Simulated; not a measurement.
# Charge state −1 of K_i (8-fold void) in KBr (Fm-3m)

Wanted: the geometry of K_i (8-fold void) at charge −1 in KBr (Fm-3m), and the states that it brings. We take a cell of 54 host atoms with 1 K put in.

Main program and level: unnamed code; plane-wave PAW DFT, PBEsol and HSE06; relaxation and single points of a defect supercell at fixed charge in a uniform background.

In doubt: a hybrid run on one k-point (step 3), which bears on gaps, levels and energies.

## 1. Set-up

The cell holds 55 atoms: 28 K and 27 Br. Cell: a = 13.895 Å, b = 13.895 Å, c = 13.895 Å, α = 60.0°, β = 60.0°, γ = 60.0°. It derives from KBr (space group Fm-3m). Nearest the centre at fractional (0.083, 0.750, 0.750): K55 at 0.00 Å, Br54 at 2.84 Å, K17 at 2.84 Å, K13 at 2.84 Å, Br12 at 2.84 Å, K5 at 2.84 Å, Br16 at 2.84 Å, K35 at 2.84 Å. The cell carries charge −1.

Structure file:

```xyz
55
Lattice="0.0000 9.8249 9.8249 9.8249 0.0000 9.8249 9.8249 9.8249 0.0000" Properties=species:S:1:pos:R:3 pbc="T T T"
K     0.0000    0.0000    0.0000
Br    3.2750    3.2750    3.2750
K     3.2750    3.2750    0.0000
Br    6.5499    6.5499    3.2750
K     6.5499    6.5499    0.0000
Br    9.8249    9.8249    3.2750
K     3.2750    0.0000    3.2750
Br    6.5499    3.2750    6.5499
K     6.5499    3.2750    3.2750
Br    9.8249    6.5499    6.5499
K     9.8249    6.5499    3.2750
Br   13.0999    9.8249    6.5499
K     6.5499    0.0000    6.5499
Br    9.8249    3.2750    9.8249
K     9.8249    3.2750    6.5499
Br   13.0999    6.5499    9.8249
K    13.0999    6.5499    6.5499
Br   16.3748    9.8249    9.8249
K     0.0000    3.2750    3.2750
Br    3.2750    6.5499    6.5499
K     3.2750    6.5499    3.2750
Br    6.5499    9.8249    6.5499
K     6.5499    9.8249    3.2750
Br    9.8249   13.0999    6.5499
K     3.2750    3.2750    6.5499
Br    6.5499    6.5499    9.8249
K     6.5499    6.5499    6.5499
Br    9.8249    9.8249    9.8249
K     9.8249    9.8249    6.5499
Br   13.0999   13.0999    9.8249
K     6.5499    3.2750    9.8249
Br    9.8249    6.5499   13.0999
K     9.8249    6.5499    9.8249
Br   13.0999    9.8249   13.0999
K    13.0999    9.8249    9.8249
Br   16.3748   13.0999   13.0999
K     0.0000    6.5499    6.5499
Br    3.2750    9.8249    9.8249
K     3.2750    9.8249    6.5499
Br    6.5499   13.0999    9.8249
K     6.5499   13.0999    6.5499
Br    9.8249   16.3748    9.8249
K     3.2750    6.5499    9.8249
Br    6.5499    9.8249   13.0999
K     6.5499    9.8249    9.8249
Br    9.8249   13.0999   13.0999
K     9.8249   13.0999    9.8249
Br   13.0999   16.3748   13.0999
K     6.5499    6.5499   13.0999
Br    9.8249    9.8249   16.3748
K     9.8249    9.8249   13.0999
Br   13.0999   13.0999   16.3748
K    13.0999   13.0999   13.0999
Br   16.3748   16.3748   16.3748
K    14.7373    8.1874    8.1874
```

Screening for the image-charge correction: ε∞ = 2.62, ε0 = 5.31, from a response run on this crystal (DFPT, PBEsol) at that run's own cell.

The cell's shortest repeat is 13.9 Å.

## 2. Geometry, PBEsol

Random displacements of about 0.05 Å break the site symmetry at the start, so that the relaxation can reach a distorted minimum if there is one. Forces are taken at one point at (¼, ¼, ¼). The cell holds 1 electron more than the neutral one, with a uniform background that keeps it neutral on the whole.

Contents of qm1.relax/input.yaml:

```yaml
crystal:
  lattice:
    - [0.0, 3.27496591, 3.27496591]
    - [3.27496591, 0.0, 3.27496591]
    - [3.27496591, 3.27496591, 0.0]
  atoms:
    - { symbol: K, position: [0.0, 0.0, 0.0] }
    - { symbol: Br, position: [0.5, 0.5, 0.5] }
  supercell: [3, 3, 3]
  defects: [{ interstitial: { symbol: K, position: [0.083333, 0.75, 0.75] } }]
total_charge: -1
basis:
  ecutwfc: 420
  xc_grid: 2
hamiltonian:
  xc: pbesol
  pseudopotentials: { kind: paw, paw: { folder: soft_1 }, xc_functional: pbe }
kpoints:
  mp_grid: { grid: [1, 1, 1], shift: [0.25, 0.25, 0.25] }
scf:
  occupations: { method: fixed }
  max_iter: 60
output:
  forces: true
  charged_corrections:
    epsilon: 2.62
    static_epsilon: 5.31
    defect_position: [0.083333, 0.75, 0.75]
relax:
  f_tol: 0.02
  max_steps: 60
  random_displacement: { amplitude: 0.05, seed: 921 }
checkpoint:
  write: "../qm1.relax.run"
  compress: false
  write_wavefunctions: true
  write_every: 100000
```

On the command line:

```bash
dft run input.yaml --threads 4 --pin off --max-ram 14131MiB --backend cpu --events-out ev --progress --plain --runs-dir out
```

Numbers of over 12 decimals in the logs are rounded to 6 here.

The program printed:

```text
[... repeated set-up lines and file paths are left out, and long positions are rounded to six places ...]
Engine: dft, aarch64-unknown-linux-gnu
Pseudopotentials: kind: paw
Pseudopotential: K, paw, valence charge 9, recommended cutoff 420 eV (normal), soft_1/K.paw
Pseudopotential: Br, paw, valence charge 7, recommended cutoff 420 eV (normal), soft_1/Br.paw
Functional definition: PBEsol
  exchange = pbesol_x
  correlation = pbesol_c
Crystal: 55 atoms, lattice volume = 1896.768 Å³
Basis set: ecut = 420 eV, 37117 PW (Γ), exchange–correlation on 192×192×192 points (8 copies of the dense FFT grid, shifted against one another)
Bands: 276, of which v1, the nominal top of the filled ones, is band 221 counted from 1 (220 counted from 0)
Symmetry: 1 space group operations
k-points: 1
Non-local potential: K, projectors of the file, l = 0: 3, l = 1: 2, l = 2: 2
Non-local potential: Br, projectors of the file, l = 0: 2, l = 1: 2, l = 2: 2
PAW form: soft (Blöchl's): semilocal exchange-correlation on the pseudo side does not see the compensation charge
PAW frozen core: K, regenerated for the run's functional, and the local potential with it (the file was generated under x = pbe(κ = 0.804, μ = 0.219515), c = pbe(β = 0.066725))
PAW frozen core: Br, regenerated for the run's functional, and the local potential with it (the file was generated under x = pbe(κ = 0.804, μ = 0.219515), c = pbe(β = 0.066725))
PAW one-centre angular grid: K, 110 points (default); XC on 64 Gauss nodes
PAW one-centre angular grid: Br, 110 points (default); XC on 64 Gauss nodes
Initial density: superposition of atomic densities (chi_scale 0.1, normalization cell, long waves kept (reshape's long-wave potential 0.21 eV rms))
Initial wavefunctions: pseudopotential atomic-orbital guess
Functional: x = pbesol(κ = 0.804, μ = 0.123457), c = pbesol(β = 0.046)
SCF iter   1: F=—  HF=-116439.386901 eV  |F-HF|=—  |Δ(HF+E_count)|=         —  Δρ=3.79e-2  dr2=6.50e1  ethr=3.10e-3  ⟨swp⟩=7.0  Hψ=823  notcnv=0  defer=53
preconditioner: auto → Resta (q_TF=auto, 2.140 Å⁻¹)  ε∞=3.8  [insulator: Δε(μ)=0.014 eV  Ē_g=6.513 eV  n_scr=330 (ndim 8)  ℏωp=10.9 eV  f_vac=0.000  ε∞_Penn≈3.8]
SCF iter   2: F=—  HF=-116422.037302 eV  |F-HF|=—  |Δ(HF+E_count)|=    1.73e1  Δρ=1.25e-2  dr2=6.63e0  ethr=3.10e-3  ⟨swp⟩=7.0  Hψ=838  notcnv=0  defer=52
SCF iter   3: F=—  HF=-116419.424729 eV  |F-HF|=—  |Δ(HF+E_count)|=    2.61e0  Δρ=5.41e-3  dr2=1.01e0  ethr=1.50e-3  ⟨swp⟩=4.0  Hψ=452  notcnv=0  defer=52
SCF iter   4: F=—  HF=-116419.140911 eV  |F-HF|=—  |Δ(HF+E_count)|=   2.84e-1  Δρ=1.89e-3  dr2=1.12e-1  ethr=2.29e-4  ⟨swp⟩=4.0  Hψ=452  notcnv=0  defer=53
SCF iter   5: F=—  HF=-116419.165857 eV  |F-HF|=—  |Δ(HF+E_count)|=   2.49e-2  Δρ=3.84e-4  dr2=4.16e-3  ethr=2.53e-5  ⟨swp⟩=6.0  Hψ=450  notcnv=0  defer=53
SCF iter   6: F=—  HF=-116419.170886 eV  |F-HF|=—  |Δ(HF+E_count)|=   5.03e-3  Δρ=1.03e-4  dr2=2.40e-4  ethr=9.42e-7  ⟨swp⟩=3.0  Hψ=442  notcnv=0  defer=53
SCF iter   7: F=—  HF=-116419.171261 eV  |F-HF|=—  |Δ(HF+E_count)|=   3.75e-4  Δρ=2.95e-5  dr2=1.83e-5  ethr=5.43e-8  ⟨swp⟩=2.0  Hψ=447  notcnv=0  defer=53
SCF iter   8: F=-116419.171291 eV  HF=-116419.171291 eV  |F-HF|=6.87e-7  |Δ(HF+E_count)|=   2.95e-5  Δρ=7.28e-6  dr2=1.17e-6  ethr=2.26e-9  ⟨swp⟩=6.0  Hψ=917  notcnv=0
SCF 1 converged in 8 iterations: F = -116419.171291 eV  dr2 = 1.17e-6
  greatest PAW one-centre occupation: 0.987 electrons in one spin orbital (limit 2), on the K atom at site 54 (counted from 0), in its partial waves of l = 0
relax step   1: F+E_penalty+E_count = -116419.17129122 eV  Δ(F+E_penalty+E_count) = +0.000e0 eV  max|allowed force component| = 8.125e-1 eV/Å  Δτ_max = 0.0000 Å  (8 SCF iters, dr2 threshold 1.00e-5 eV, accepted)
[... the SCF cycles and remarks between the steps are left out from here to the last step ...]
relax step   2: F+E_penalty+E_count = -116419.99643597 eV  Δ(F+E_penalty+E_count) = -8.251e-1 eV  max|allowed force component| = 3.740e-1 eV/Å  Δτ_max = 0.1968 Å  (5 SCF iters, dr2 threshold 4.13e-5 eV, accepted)
relax step   3: F+E_penalty+E_count = -116420.31368116 eV  Δ(F+E_penalty+E_count) = -3.172e-1 eV  max|allowed force component| = 9.222e-2 eV/Å  Δτ_max = 0.1948 Å  (5 SCF iters, dr2 threshold 8.74e-6 eV, accepted)
relax step   4: F+E_penalty+E_count = -116420.35267729 eV  Δ(F+E_penalty+E_count) = -3.900e-2 eV  max|allowed force component| = 1.484e-2 eV/Å  Δτ_max = 0.0869 Å  (6 SCF iters, dr2 threshold 5.32e-7 eV, accepted)
iter 1 solved again at ethr=2.86e-11 eV; its pass at ethr=3.10e-3 eV (dr2=1.26e-7 eV) is discarded
SCF iter   1: F=—  HF=-116420.352691 eV  |F-HF|=—  |Δ(HF+E_count)|=         —  Δρ=1.90e-6  dr2=1.27e-7  ethr=2.86e-11  ⟨swp⟩=1.0  Hψ=673  notcnv=0  defer=51
SCF iter   2: F=-116420.352677 eV  HF=-116420.352677 eV  |F-HF|=2.18e-8  |Δ(HF+E_count)|=   1.36e-5  Δρ=9.90e-7  dr2=3.93e-8  ethr=2.26e-11  ⟨swp⟩=2.0  Hψ=730  notcnv=0
SCF 5 converged in 2 iterations: F = -116420.352677 eV  dr2 = 3.93e-8
relax step   5: F+E_penalty+E_count = -116420.35267733 eV  Δ(F+E_penalty+E_count) = -3.986e-8 eV  max|allowed force component| = 1.486e-2 eV/Å  Δτ_max = 0.0000 Å  (2 SCF iters, accepted)
NSCF: frozen V_eff on 1 k-points
the band table was solved once a step of the walk had ended and its energy, with any forces and stress, was formed, with the checks that follow a solve (1370 applications of the Hamiltonian). They found nothing against the state; [...]
SCF converged after 2 iterations
Free energy (F): -116420.352677 eV
Harris-Foulkes:  -116420.352677 eV  (|F-HF|=2.18e-8)
Internal energy: -116420.352677 eV  (E = F + TS)
E sigma→0 (E₀):  -116420.352677 eV
Fermi energy:    5.681998 eV
--- Per-component energies (eV) ---
  E_band       = -3599.279667
  E_kinetic    = 10717.326217
  E_local      = -22357.584980  (includes V_loc(G=0)·N_el)
  E_nonlocal   = 1787.951793
  E_hartree    = 7406.021608
  E_xc         = -9034.252509
  E_vxc        = -7575.790072  (∫ρ·V_xc dr)
  E_paw        = -82600.110220  (= ΣΔE_a)
  E_vpaw       = -983.227269  (= ΣTr[D̂ρ^β])
  E_aug_tail   = -0.000153  (compensation charges beyond the density's cutoff)
  E_ewald      = -22345.216536
  E_core_change = 5.512102  (= ΣΔE_core)
  E_smearing   = -0.000000  (= −TS)
  E_closure    = 0.000000  (closes the sum)
  E_deformation_potential = -9.814067  (in the stress; not in F)
  Σ components = -116420.352677   (vs F -116420.352677, Δ=0.00e0)
--- Forces (eV/Å), atoms counted from 1 ---
  atom   1  K      0.00155500     0.00038184     0.00028850
  atom   2  Br    -0.00001482     0.00008004    -0.00111282
  [... 2 atoms left out ...]
  atom   5  K      0.01380269    -0.01323857     0.01135397
  [... 6 atoms left out ...]
  atom  12  Br     0.00956652    -0.00913829     0.01119373
  atom  13  K      0.01167039     0.01371899    -0.00942957
  [... 2 atoms left out ...]
  atom  16  Br     0.00581942     0.00786422    -0.01021281
  atom  17  K     -0.00801778    -0.01058573    -0.01074775
  atom  18  Br    -0.00766731    -0.00668287    -0.01206823
  [... 16 atoms left out ...]
  atom  35  K     -0.01485667     0.01175381     0.00962553
  [... 5 atoms left out ...]
  atom  41  K      0.00132220    -0.00154064    -0.00048448
  [... 12 atoms left out ...]
  atom  54  Br    -0.01160230     0.00499093     0.00896709
  atom  55  K      0.00169476     0.00273058     0.00252582
  max |Σ_I F_I| component: 8.60e-6 eV/Å
--- Charged-cell corrections in eV (Makov–Payne, q = -1.000 e, ε = 5.310) ---
  F (periodic)     = -116420.352677  (uncorrected; the corrections below are reported, never added to it)
  E_corr1          = +0.316370  (monopole, q²α_M/2εL)
  F Makov-Payne    = -116420.036307  (F + E_corr1; no measured alignment; for a localised charge, not one spread in a band: unchecked)
  no potential alignment in this run, which stands beside a crystal: run the host's input off dft write-host-input, and read the two finished runs by dft place-levels (neither reads a slab, a wire or a sheet, whose cell leaves a vacuum)
--- Band table (eV) ---
  k-point 0: bands = ["-27.0587", "-26.7076", "-26.6992", "-26.6959", [... 268 left out ...] "9.0458", "9.0498", "9.1416", "9.2493"]
--- Relaxed structure (5 steps of the walk, 5 accepted, 0 SCFs on fresh bases) ---
  F+E_penalty+E_count = -116420.35267733 eV   max|allowed force component| = 1.486e-2 eV/Å
  atoms:
    - { symbol: K, position: [-0.001497, 0.002325, 0.002336] }
    - { symbol: Br, position: [0.166445, 0.166899, 0.166571] }
    [... 2 atoms left out ...]
    - { symbol: K, position: [-0.012572, 0.039178, 0.653083] }
    [... 6 atoms left out ...]
    - { symbol: Br, position: [0.170297, 0.487375, 0.837223] }
    - { symbol: K, position: [-0.014084, 0.653186, 0.039741] }
    [... 2 atoms left out ...]
    - { symbol: Br, position: [0.170658, 0.837451, 0.488025] }
    - { symbol: K, position: [-0.012833, 0.652922, 0.652998] }
    - { symbol: Br, position: [0.171048, 0.837744, 0.836026] }
    [... 16 atoms left out ...]
    - { symbol: K, position: [0.372988, 0.654126, 0.653109] }
    [... 5 atoms left out ...]
    - { symbol: K, position: [0.663270, 0.002369, 0.664977] }
    [... 12 atoms left out ...]
    - { symbol: Br, position: [0.821246, 0.836796, 0.837898] }
    - { symbol: K, position: [0.083260, 0.749345, 0.750158] }
```

It took 93 s on 4 threads of Arm Neoverse V2, shared host; peak memory 2.9 GiB.

Relaxation path:

```tsv
step	energy less that of the first step (eV)	largest force component (eV/Å)
1	0.0000	0.8125
2	-0.8251	0.3740
3	-1.1424	0.0922
4	-1.1814	0.0148
5	-1.1814	0.0149
```

The atoms that moved most (Å, from the sites as typed, ahead of the random displacement, the mean shift of all atoms taken out):

```tsv
atom	dx	dy	dz	length
K13	0.262	0.254	-0.270	0.454
K17	-0.265	-0.258	-0.260	0.452
K35	-0.252	0.259	0.268	0.450
K5	0.255	-0.255	0.263	0.446
Br12	-0.082	0.076	-0.087	0.142
Br54	0.083	-0.072	-0.084	0.138
Br18	0.074	0.072	0.088	0.135
Br16	-0.073	-0.076	0.081	0.133
```

The largest force component ends at 0.0149 eV/Å, within the tolerance of 0.02 eV/Å. The energy fell by 1.18 eV, counted from the randomly displaced start.

Neighbours of K55 at the end:

```tsv
atom	distance (Å)
Br12	2.972
Br54	2.973
Br18	2.973
Br16	2.974
K13	3.285
K17	3.286
K35	3.287
K5	3.288
```

## 3. Relaxation, HSE06

A change of functional changes the forces, most of all where a carrier localises, so the structure is relaxed again under HSE06.

The sampling is now the zone centre alone.

Contents of qm1.hrelax/input.yaml:

```yaml
crystal:
  checkpoint: "../qm1.relax.run"
  host: checkpoint
total_charge: -1
basis:
  ecutwfc: 420
  xc_grid: 2
hamiltonian:
  xc: hse06
  pseudopotentials: { kind: paw, paw: { folder: soft_1 } }
kpoints:
  mp_grid: { grid: [1, 1, 1] }
scf:
  occupations: { method: fixed }
  max_iter: 60
output:
  forces: true
  charged_corrections:
    epsilon: 2.62
    static_epsilon: 5.31
    defect_position: [0.083333, 0.75, 0.75]
relax:
  f_tol: 0.03
  max_steps: 40
  escape_saddle: false
checkpoint:
  read: "../qm1.relax.run"
  write: "../qm1.hrelax.run"
  compress: false
  write_wavefunctions: true
  write_every: 100000
```

The program printed:

```text
[...]
Warning: checkpoint.read: hamiltonian.xc differs: saved pbesol, current hse06; the SCF iterates under this deck's functional from the saved state
crystal.checkpoint: the structure is that of <dir>, a `relax` run, at its step 5: its result, under pbesol at a charge of -1 e; 55 atoms read, 0 with a starting moment; this deck's functional is hse06; crystal.structure_sha256 for this input is
[...]
davidson cushion auto → on  (no smearing: the cushion is to keep the highest requested band from converging to the state above it; pin scf.eigensolver.cushion to override)
Crystal: 55 atoms, lattice volume = 1896.768 Å³
Basis set: ecut = 420 eV, 37117 PW (Γ), exchange–correlation on 192×192×192 points (8 copies of the dense FFT grid, shifted against one another)
Bands: 276, of which v1, the nominal top of the filled ones, is band 221 counted from 1 (220 counted from 0)
Symmetry: 1 space group operations
[...]
k-points: 1
[...]
SCF iter   8: F=-118291.082065 eV  HF=-118291.082065 eV  |F-HF|=3.43e-9  |Δ(HF+E_count)|=   3.45e-9  Δρ=6.42e-7  dr2=9.50e-9  ethr=4.07e-11  ⟨swp⟩=5.0  Hψ=807  notcnv=0
SCF 1 converged in 8 iterations: F = -118291.082065 eV  dr2 = 9.50e-9
[...]
Exchange kernel: α = 0.2500, screened, ω = 0.2079 Å⁻¹, Wigner–Seitz truncation, v(0) = 998.6398 eV·Å³, q-mesh 1×1×1, nearest image of the exchange supercell L = 13.89 Å, pair-density grid 50×50×50, without the augmentation charges, whose exchange is taken in [...]
Frozen-core exchange: fock
[...]
SCF iter   6: F=-118370.072862 eV  HF=-118370.072869 eV  |F-HF|=7.88e-6  |Δ(HF+E_count)|=   9.31e-6  Δρ=1.28e-5  dr2=3.66e-6  ethr=1.07e-8  ⟨swp⟩=5.0  Hψ=749  notcnv=0
SCF 2 stopped early in 6 iterations: F = -118370.072862 eV  dr2 = 3.66e-6
  Residual-converged pass: ⟨swp⟩=4.0  Hψ=778  notcnv=0  max |occ|·‖R‖ = 6.4e-6 eV (tolerance 6.7e-6 eV)  dr2=3.63e-6  dr2_onsite=1.01e-7  max |Δocc| = 0.0e0
hybrid outer 1: dexx = +6.158e-2 eV, tail = 7.51e-5 eV
SCF iter   1: F=—  HF=-118370.074886 eV  |F-HF|=—  |Δ(HF+E_count)|=         —  Δρ=1.87e-5  dr2=4.76e-6  ethr=8.49e-8  ⟨swp⟩=6.0  Hψ=808  notcnv=0
[...]
SCF iter   3: F=-118370.074885 eV  HF=-118370.074885 eV  |F-HF|=3.00e-8  |Δ(HF+E_count)|=   4.96e-8  Δρ=1.11e-6  dr2=7.93e-8  ethr=4.45e-11  ⟨swp⟩=5.0  Hψ=851  notcnv=0
SCF 3 converged in 3 iterations: F = -118370.074885 eV  dr2 = 7.93e-8
[...]
hybrid outer 2: dexx = +9.347e-7 eV, tail = 1.81e-7 eV, Δε = 1.65e-3 eV (about 7.92e-5 eV left of the loop's levels), ΔF = 5.55e-3 eV/Å (tail 1.28e-3)
WARN: the filled states extend beyond the cell (their overlap across the Brillouin zone is 0.084, against 0 in a metal and nearly 1 for localised states). With one k-point a hybrid's gap, moments and forces can then be wrong. [...]
relax step   1: F+E_penalty+E_count = -118370.07488584 eV  Δ(F+E_penalty+E_count) = +0.000e0 eV  max|allowed force component| = 6.575e-3 eV/Å  Δτ_max = 0.0000 Å  (17 SCF iters, accepted)
hybrid SCF converged: 2 outer / 9 inner (+8 warm-up), last move |dexx| = 9.35e-7 eV, tail = 1.81e-7 eV
Stability not checked: this state was not tested for a lower state beside it, because the functional holds exact exchange (a hybrid, or Hartree-Fock), whose exchange loop this test does not read (fock_operator; see scf.lower_state_search)
Free energy (F): -118370.074886 eV
[...]
Internal energy: -118370.074886 eV  (E = F + TS)
E sigma→0 (E₀):  -118370.074886 eV
Fermi energy:    5.935559 eV
[...]
--- Forces (eV/Å), atoms counted from 1 ---
  atom   1  K      0.00190051     0.00035010    -0.00009345
  atom   2  Br     0.00001620     0.00068530    -0.00067798
  [... 2 atoms left out ...]
  atom   5  K     -0.00090341     0.00172185    -0.00394601
  [... 6 atoms left out ...]
  atom  12  Br     0.00267820     0.00069548     0.00486346
  atom  13  K     -0.00363938    -0.00102197     0.00657453
  [... 2 atoms left out ...]
  atom  16  Br    -0.00195489     0.00047158    -0.00068654
  atom  17  K      0.00582850     0.00280025     0.00291090
  atom  18  Br     0.00183439     0.00300386    -0.00388417
  [... 16 atoms left out ...]
  atom  35  K      0.00012022    -0.00328760    -0.00605332
  [... 18 atoms left out ...]
  atom  54  Br    -0.00240510    -0.00290068     0.00209824
  atom  55  K     -0.00142127    -0.00016790    -0.00071979
  max |Σ_I F_I| component: 2.01e-4 eV/Å
--- Charged-cell corrections in eV (Makov–Payne, q = -1.000 e, ε = 5.310) ---
[...]
E_corr1          = +0.316370  (monopole, q²α_M/2εL)
[...]
--- Band table (eV) ---
[...]
guard bands above this table: 26 of the run's 276 bands. The solve was not asked for them (output.publish_guard_bands: true or output.eigenvalues: true publishes all)
--- Relaxed structure (1 steps of the walk, 1 accepted, 0 SCFs on fresh bases) ---
  F+E_penalty+E_count = -118370.07488584 eV   max|allowed force component| = 6.575e-3 eV/Å
  atoms:
    - { symbol: K, position: [-0.001497, 0.002325, 0.002336] }
    - { symbol: Br, position: [0.166445, 0.166899, 0.166571] }
    [... 2 atoms left out ...]
    - { symbol: K, position: [-0.012572, 0.039178, 0.653083] }
    [... 6 atoms left out ...]
    - { symbol: Br, position: [0.170297, 0.487375, 0.837223] }
    - { symbol: K, position: [-0.014084, 0.653186, 0.039741] }
    [... 2 atoms left out ...]
    - { symbol: Br, position: [0.170658, 0.837451, 0.488025] }
    - { symbol: K, position: [-0.012833, 0.652922, 0.652998] }
    - { symbol: Br, position: [0.171048, 0.837744, 0.836026] }
    [... 16 atoms left out ...]
    - { symbol: K, position: [0.372988, 0.654126, 0.653109] }
    [... 18 atoms left out ...]
    - { symbol: Br, position: [0.821246, 0.836796, 0.837898] }
    - { symbol: K, position: [0.083260, 0.749345, 0.750158] }
```

Wall time 2.6 min (4 threads); peak memory 3.6 GiB; 10 min of CPU time.

No atom moved by 0.005 Å in the relaxation.

The largest force component ends at 0.0066 eV/Å, within the tolerance of 0.03 eV/Å.

(Continued in part 2 of 2.)

[Logs are printed without paths, hosts, clocks, repeated set-up lines and the standing remarks that a program may print on its own settings, such as how far it seeks lower states.]

[Hosts, paths, dates, database ids (printed as entryN), source tags and the programs' standing remarks are cut or masked in the printed files.]

[A defect's name tells the site on which it was built; relaxed atoms can leave that site.]

[For some hosts the program warned that the k-mesh of the response run may be too coarse for force constants and the static dielectric constant; such warnings are not shown here.]
